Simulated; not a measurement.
# Cost against accuracy in the optics of CeSb

Settings are changed, step by step, from a base run on CeSb. The cell comes from an older database entry, whose edges can differ from later determinations, mostly by under a per cent.

Main program and level: unnamed code; DFT, PBE, plane-wave PAW, default files, scalar-relativistic, independent-particle optical response without local fields.

This is a report of a sequence of runs, with most program output left out.

The database entry behind the starting cell differs from later determinations by our own check (about 0.3 % short), so it need not match the best structure at ambient conditions.

In doubt: a part-filled 4f shell, where there is one, can sit in one of many states, so energies may not be the lowest and differences between runs may mislead.

## (1) Set-up

It takes space group Fm-3m (No. 225, cubic). Conventional cell: a = 6.399 Å, b = 6.399 Å, c = 6.399 Å, α = 90.00°, β = 90.00°, γ = 90.00°. Nearest to Ce lie 6 Sb at 3.20 Å. Nearest to Sb lie 6 Ce at 3.20 Å. Farther neighbours are not listed.

## (2) Spectrum

The spectrum is a sum over vertical transitions between filled and empty bands at the fixed density, so many empty bands are needed.

File input.yaml:

```yaml
crystal:
  lattice:
    - [0.0, 3.1995, 3.1995]
    - [3.1995, 0.0, 3.1995]
    - [3.1995, 3.1995, 0.0]
  atoms:
    - { symbol: Ce, position: [0.0, 0.0, 0.0], spin: 1.0 }
    - { symbol: Sb, position: [0.5, 0.5, 0.5] }
magnetization:
  spin_polarized: true
kpoints:
  mp_grid: { grid: [8, 8, 8] }
scf:
  occupations: { method: fermi_dirac, width: 0.1 }
hamiltonian:
  xc: pbe
  pseudopotentials: { kind: paw }
output:
  optics:
    e_range: [0, 30]
    de: 0.05
    sigma: 0.2
    drude_damping: 0.1
    nscf_kmesh: { grid: [11, 11, 11] }
    bands: auto
```

On the command line:

```bash
> dft run input.yaml --threads 2 --pin off --max-ram 5120MiB --backend cpu --events-out ev --progress --plain --runs-dir out
```

Run time: 3.5 min. Hardware: 2 threads of Arm Neoverse N1, shared host; peak memory 1.5 GiB.

Numbers from this step:

| Item | Value |
| --- | --- |
| magnetization | 0.8404 μB |
| absolute magnetization | 0.9137 μB |
| site moments | 0.8088, -0.03347 μB |
| main peak of the optical conductivity above 1 eV, first axis | 21.10 eV |
| centre of weight of the strongest loss peak in the window | 23.46 eV |
| Drude plasma energy, first axis | 1.815 eV |
| bands summed | 71 |
| spectra valid up to | 35.92 eV |
| program's estimate of the k-sum error in Im epsilon | 0.9 % |
| electrons in the f-sum | 25.44 |

The Im ε, any direction has structure finer than the step of the table below, so its rows give means over 1 eV, whole bins alone (the curve runs from 0.3 to 30 eV). Peaks (eV: height): 1.4: 20.3, 21.1: 2.80.

Im ε, any direction against photon energy; means over each step:

```
photon energy (eV)  Im ε, any direction
                 1                 14.5
                 2                 15.3
                 3                 10.0
                 4                 10.2
                 5                 10.3
                 6                 6.20
                 7                 4.41
                 8                 1.57
                 9                0.999
                10                 1.61
                11                 1.44
                12                0.865
                13                0.555
                14                0.295
                15                0.199
                16                0.149
                17                0.191
                18                0.715
                19                0.864
                20                 1.81
                21                 2.55
                22                 1.04
                23                0.460
                24                0.319
                25                0.307
                26                0.430
                27                0.276
                28                0.171
                29                0.186
```

## (3) Sum at the mesh points, shifted, 11×11×11

How good is the plain sum over mesh points?

Changes to input.yaml since step 2:

```diff
@@ -23,3 +23,4 @@
     drude_damping: 0.1
-    nscf_kmesh: { grid: [11, 11, 11] }
+    nscf_kmesh: { grid: [11, 11, 11], shift: [0.5, 0.5, 0.5] }
+    kdotp_interpolation: "off"
     bands: auto
```

It took 2.7 min on 2 threads; peak memory 1.5 GiB.

Read-outs, printed or worked out from the files:

- centre of weight of the strongest loss peak in the window: 23.45 eV
- Drude plasma energy, first axis: 1.813 eV
- spectra valid up to: 36.21 eV
- electrons in the f-sum: 25.45

The sum runs over mesh points 0.15 Å⁻¹ apart with no interpolation, so peaks are partly noise of the mesh, and the Drude plasma energy, a sum over the Fermi surface, isn't converged.

The Im ε has structure finer than the step of the table below, so its rows give means over 1 eV, whole bins alone (the curve runs from 0.3 to 30 eV). Peaks (eV: height): base run 1.4: 20.3, 21.1: 2.80; sum at the mesh points, shifted, 11×11×11 1.4: 20.3, 6.3: 7.47, 21.1: 2.81.

The runs together. Im ε against photon energy; means over each step:

```
photon energy (eV)  base run  sum at the mesh points, shifted, 11×11×11
                 1      14.5                                       14.5
                 2      15.3                                       15.3
                 3      10.0                                       10.0
                 4      10.2                                       10.2
                 5      10.3                                       10.3
                 6      6.20                                       6.23
                 7      4.41                                       4.36
                 8      1.57                                       1.57
                 9     0.999                                      0.994
                10      1.61                                       1.62
                11      1.44                                       1.44
                12     0.865                                      0.860
                13     0.555                                      0.557
                14     0.295                                      0.295
                15     0.199                                      0.198
                16     0.149                                      0.150
                17     0.191                                      0.193
                18     0.715                                      0.715
                19     0.864                                      0.860
                20      1.81                                       1.81
                21      2.55                                       2.55
                22      1.04                                       1.05
                23     0.460                                      0.456
                24     0.319                                      0.318
                25     0.307                                      0.307
                26     0.430                                      0.432
                27     0.276                                      0.276
                28     0.171                                      0.170
                29     0.186                                      0.186
```

The Drude plasma energy along the first axis hardly moves (1.815 to 1.813 eV) and the centre of weight of the strongest loss peak hardly moves (23.46 to 23.45 eV), in 79 % of the base run's time.

## (4) Coarser mesh, 7×7×7

A change of the response mesh tests the sum over the zone.

Changes to input.yaml since step 3:

```diff
@@ -23,4 +23,3 @@
     drude_damping: 0.1
-    nscf_kmesh: { grid: [11, 11, 11], shift: [0.5, 0.5, 0.5] }
-    kdotp_interpolation: "off"
+    nscf_kmesh: { grid: [7, 7, 7] }
     bands: auto
```

Elapsed: 1.8 min, on 2 threads; peak memory 0.9 GiB.

This step gave:

- centre of weight of the strongest loss peak in the window: 23.46 eV
- Drude plasma energy, first axis: 1.814 eV
- bands summed: 68
- spectra valid up to: 33.53 eV
- program's estimate of the k-sum error in Im epsilon: 0.55 %
- electrons in the f-sum: 24.95

The Im ε has structure finer than the step of the table below, so its rows give means over 1 eV, whole bins alone (the curve runs from 0.3 to 30 eV). Peaks (eV: height): base run 1.4: 20.3, 21.1: 2.80; coarser mesh, 7×7×7 1.4: 20.3, 21.1: 2.80.

The runs together. Table of Im ε by photon energy; means over each step:

```
photon energy (eV)  base run  coarser mesh, 7×7×7
                 1      14.5                 14.5
                 2      15.3                 15.3
                 3      10.0                 10.0
                 4      10.2                 10.2
                 5      10.3                 10.3
                 6      6.20                 6.19
                 7      4.41                 4.41
                 8      1.57                 1.57
                 9     0.999                0.999
                10      1.61                 1.61
                11      1.44                 1.44
                12     0.865                0.865
                13     0.555                0.555
                14     0.295                0.295
                15     0.199                0.199
                16     0.149                0.149
                17     0.191                0.191
                18     0.715                0.715
                19     0.864                0.863
                20      1.81                 1.81
                21      2.55                 2.55
                22      1.04                 1.04
                23     0.460                0.460
                24     0.319                0.318
                25     0.307                0.307
                26     0.430                0.430
                27     0.276                0.276
                28     0.171                0.171
                29     0.186                0.186
```

The conductivity's main peak above 1 eV stays at 21.1 eV, the Drude plasma energy along the first axis hardly moves (1.815 to 1.814 eV) and the centre of weight of the strongest loss peak stays at 23.5 eV, in 50 % of the base run's time.

## (5) Bands for a narrow window

The geometry of step 2 again, with the band count changed.

How many empty bands does the window need?

Changes to input.yaml since step 4:

```diff
@@ -23,3 +23,3 @@
     drude_damping: 0.1
-    nscf_kmesh: { grid: [7, 7, 7] }
-    bands: auto
+    nscf_kmesh: { grid: [11, 11, 11] }
+    bands: { spectra_wanted_up_to: 5 }
```

Run time: 1.7 min. Hardware: 2 threads; peak memory 1.2 GiB; 2.8 min of CPU time.

Numbers from this step:

- main peak of the optical conductivity above 1 eV, first axis: 5.227 eV
- Drude plasma energy, first axis: 1.815 eV
- bands summed: 29
- spectra valid up to: 7.581 eV
- program's estimate of the k-sum error in Im epsilon: 0.95 %
- electrons in the f-sum: 15.07

The runs together. Table of Im ε by photon energy; read off at these points:

```
photon energy (eV)  base run  bands for a narrow window
               1.0      12.5                       12.5
               1.4      20.1                       20.1
               2.0      16.1                       16.1
               3.0      9.50                       9.51
               4.0      10.1                       10.1
               5.0      10.5                       10.5
               6.0      5.39                       5.39
               6.4      7.04                       7.04
               7.0      4.03                       4.03
               8.0      1.53                          -
               9.0     0.895                          -
              10.0      1.81                          -
              11.0      1.42                          -
              12.0     0.774                          -
              13.0     0.554                          -
              14.0     0.282                          -
              15.0     0.233                          -
              16.0     0.154                          -
              17.0     0.150                          -
              18.0     0.921                          -
              19.0     0.888                          -
              20.0      1.76                          -
              21.0      2.77                          -
              22.0      1.00                          -
              23.0     0.401                          -
              24.0     0.323                          -
              25.0     0.253                          -
              26.0     0.443                          -
              27.0     0.262                          -
              28.0     0.146                          -
              29.0     0.181                          -
              30.0     0.143                          -
```

The Drude plasma energy along the first axis stays at 1.82 eV, in 48 % of the base run's time.

## (6) Volume, +6 %

Deforming the cell changes overlaps and with them gaps and oscillator strengths.

input.yaml, the sections that differ from step 5:

```yaml
crystal:
  lattice:
    - [0.0, 3.2622512253, 3.2622512253]
    - [3.2622512253, 0.0, 3.2622512253]
    - [3.2622512253, 3.2622512253, 0.0]
  atoms:
    - { symbol: Ce, position: [0.0, 0.0, 0.0], spin: 1.0 }
    - { symbol: Sb, position: [0.5, 0.5, 0.5] }
output:
  optics:
    e_range: [0, 30]
    de: 0.05
    sigma: 0.2
    drude_damping: 0.1
    nscf_kmesh: { grid: [11, 11, 11] }
    bands: auto
# magnetization, kpoints, scf, hamiltonian: as in step 5
```

Elapsed: 4.7 min, on 2 threads; peak memory 1.5 GiB; 5.7 min of CPU time.

Read-outs, printed or worked out from the files:

| Property | Result |
| --- | --- |
| magnetization | 0.9016 μB |
| absolute magnetization | 0.9872 μB |
| site moments | 0.8823, -0.03845 μB |
| main peak of the optical conductivity above 1 eV, first axis | 20.88 eV |
| centre of weight of the strongest loss peak in the window | 13.49 eV |
| Drude plasma energy, first axis | 1.542 eV |
| bands summed | 71 |
| spectra valid up to | 34.54 eV |
| electrons in the f-sum | 24.97 |

The atoms keep their fractional positions in the strained cell; they aren't relaxed.

The Im ε has structure finer than the step of the table below, so its rows give means over 1 eV, whole bins alone (the curve runs from 0.3 to 30 eV). Peaks (eV: height): base run 1.4: 20.3, 21.1: 2.80; volume, +6 % 1.3: 19.2, 20.9: 2.93.

The runs together. Im ε against photon energy; means over each step:

```
photon energy (eV)  base run  volume, +6 %
                 1      14.5          13.9
                 2      15.3          14.4
                 3      10.0          10.4
                 4      10.2          10.6
                 5      10.3          9.32
                 6      6.20          6.28
                 7      4.41          2.85
                 8      1.57          1.23
                 9     0.999          1.22
                10      1.61          1.47
                11      1.44          1.27
                12     0.865         0.701
                13     0.555         0.492
                14     0.295         0.225
                15     0.199         0.175
                16     0.149         0.147
                17     0.191         0.138
                18     0.715         0.653
                19     0.864         0.861
                20      1.81          1.95
                21      2.55          2.51
                22      1.04         0.969
                23     0.460         0.353
                24     0.319         0.360
                25     0.307         0.346
                26     0.430         0.357
                27     0.276         0.231
                28     0.171         0.142
                29     0.186         0.190
```

The conductivity's main peak above 1 eV goes from 21.1 to 20.9 eV, the Drude plasma energy along the first axis goes from 1.82 to 1.54 eV and another loss peak is now the strongest, at 13.5 eV against 23.5 eV before, at 1.4 times the base run's time.

## (7) Cutoff, 300 eV

The plane-wave cutoff bounds the basis of the wave functions.

input.yaml, the sections that differ from step 6:

```yaml
crystal:
  lattice:
    - [0.0, 3.1995, 3.1995]
    - [3.1995, 0.0, 3.1995]
    - [3.1995, 3.1995, 0.0]
  atoms:
    - { symbol: Ce, position: [0.0, 0.0, 0.0], spin: 1.0 }
    - { symbol: Sb, position: [0.5, 0.5, 0.5] }
basis:
  ecutwfc: 300
# magnetization, kpoints, scf, hamiltonian, output: as in step 6
```

The job ended after 1.8 min (2 threads; peak memory 1.4 GiB).

This step gave:

| Property | Result |
| --- | --- |
| magnetization | 0.8437 μB |
| absolute magnetization | 0.9177 μB |
| site moments | 0.8123, -0.03371 μB |
| main peak of the optical conductivity above 1 eV, first axis | 21.09 eV |
| centre of weight of the strongest loss peak in the window | 23.45 eV |
| Drude plasma energy, first axis | 1.801 eV |
| spectra valid up to | 35.91 eV |
| program's estimate of the k-sum error in Im epsilon | 0.9 % |
| electrons in the f-sum | 25.42 |

The Im ε has structure finer than the step of the table below, so its rows give means over 1 eV, whole bins alone (the curve runs from 0.3 to 30 eV). Peaks (eV: height): base run 1.4: 20.3, 21.1: 2.80; cutoff, 300 eV 1.4: 20.3, 21.1: 2.80.

The runs together. Im ε against photon energy; means over each step:

```
photon energy (eV)  base run  cutoff, 300 eV
                 1      14.5            14.5
                 2      15.3            15.4
                 3      10.0            9.99
                 4      10.2            10.2
                 5      10.3            10.3
                 6      6.20            6.20
                 7      4.41            4.42
                 8      1.57            1.56
                 9     0.999           0.997
                10      1.61            1.60
                11      1.44            1.43
                12     0.865           0.870
                13     0.555           0.555
                14     0.295           0.297
                15     0.199           0.199
                16     0.149           0.149
                17     0.191           0.196
                18     0.715           0.718
                19     0.864           0.872
                20      1.81            1.82
                21      2.55            2.54
                22      1.04            1.03
                23     0.460           0.451
                24     0.319           0.317
                25     0.307           0.305
                26     0.430           0.431
                27     0.276           0.277
                28     0.171           0.169
                29     0.186           0.185
```

The conductivity's main peak above 1 eV stays at 21.1 eV, the Drude plasma energy along the first axis goes from 1.82 to 1.80 eV and the centre of weight of the strongest loss peak stays at 23.5 eV, in 52 % of the base run's time.

## (8) Runs side by side

Times are for 2 threads of Arm Neoverse N1, shared host. The series side by side:

```
no.                                                          run  Drude plasma energy, first axis (eV)     time  memory (GiB)
  1                                                     spectrum                                 1.815  3.5 min           1.5
  2  sum at the mesh points, shifted, 11×11×11 (k not converged)                                 1.813  2.7 min           1.5
  3                                          coarser mesh, 7×7×7                                 1.814  1.8 min           0.9
  4                                    bands for a narrow window                                 1.815  1.7 min           1.2
  5                                                 volume, +6 %                                 1.542  4.7 min           1.5
  6                                               cutoff, 300 eV                                 1.801  1.8 min           1.4
```

## (9) Results

```json
{"main peak of the optical conductivity above 1 eV, first axis": "21.1 eV", "Drude plasma energy, first axis": "1.82 eV", "centre of weight of the strongest loss peak in the window, first axis": "23.5 eV"}
```

What this shows: The Drude plasma energy along the first axis moves most in “volume, +6 %” (-15 %). It changes by under 1 % in “cutoff, 300 eV”, “sum at the mesh points, shifted, 11×11×11”, “coarser mesh, 7×7×7” and “bands for a narrow window”. Along x the bare Drude plasma energy is 1.8 eV; Re ε first rises through zero at 0.39 eV, far lower, because interband transitions screen the carriers. Im ε is 21 there, so the loss peak at that energy is weak. Across the runs of step 8 the Drude plasma energy, first axis runs from 1.54 eV (volume, +6 %) to 1.82 eV (bands for a narrow window), while the wall time spans a factor of 2.8. In the base run ε includes the program's bounded estimate of what the bands above those summed add. The carriers' damping of 0.1 eV is typed, not computed; at 0.8 eV the carriers give 6 % of Im ε along the first axis; the rest comes from the sum over bands, which at low energy also holds close bands and the noise of the mesh. Open f shells are treated without a Hubbard term, which puts f bands too near the Fermi level. Spin-orbit coupling is left out although heavy atoms are present. The magnetic state comes from one start and need not be the lowest. The Fermi-Dirac width of 0.1 eV acts as an electron temperature of 1200 K in the carriers' term.

[Logs are printed without paths, hosts, clocks, repeated set-up lines and the standing remarks that a program may print on its own settings, such as how far it seeks lower states.]

[Hosts, paths, dates, database ids (printed as entryN), source tags and the programs' standing remarks are cut or masked in the printed files.]
